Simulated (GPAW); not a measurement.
An input for GPAW 26.7.0 (FeS2 (Marcasite)):

```python
import json
import numpy as np
from gpaw.mpi import world
from gpaw.response.g0w0 import G0W0

gw = G0W0('full.gpw',
    filename='gw',
    kpts=[0, 4, 5],
    bands=(18, 22),
    ecut=65,
    nbands=95,
    integrate_gamma='WS',
    frequencies={'type': 'nonlinear', 'domega0': 0.025, 'omega2': 30.0},
    eta=0.3,
    nblocksmax=True)
gw.calculate()
res = {mode: {k: v for k, v in r.items() if k != 'sigma_eskwn'}
       for mode, r in gw.all_results.items()}

if world.rank == 0:
    with open('result.json', 'w') as f:
        json.dump(res, f, default=lambda x: x.tolist())
```

The database entry behind the starting cell differs from later determinations by our own check (an axis about 0.6 % short against later determinations), so it need not match the best structure at ambient conditions.

```sh
mpirun -n 4 gpaw python run.py
```

The stored states that it reads are on a 2×2×4 mesh. The structure is orthorhombic, space group Pnnm (No. 58). The conventional cell has a = 4.440 Å, b = 5.390 Å, c = 3.370 Å, α = 90.00°, β = 90.00°, γ = 90.00°. Nearest to Fe lie 6 S at 2.21 to 2.24 Å. S has 3 Fe at 2.21 to 2.24 Å and 1 S at 2.25 Å nearest. Farther neighbours and most contacts between anions are not listed.

**Question.** How long will it take on 4 MPI ranks of Arm Neoverse V2, shared host, and how much memory?

It took 2.4 min; on shared hardware allow 73 s to 4.9 min. Peak host memory was 2.5 GiB.

The screening grows as filled bands × empty bands × pairs of k points, times the square of the screening basis for the matrix.

[Paths, hosts, dates, memory and timing lines, banners, echoed tables and standing remarks are left out of the program output.]

[Logs are printed without paths, hosts, clocks, repeated set-up lines and the standing remarks that a program may print on its own settings, such as how far it seeks lower states.]

[Runs of the session that timed out or met a known fault of the program may be left out.]

[Hosts, paths, dates, database ids (printed as entryN), source tags and the programs' standing remarks are cut or masked in the printed files.]
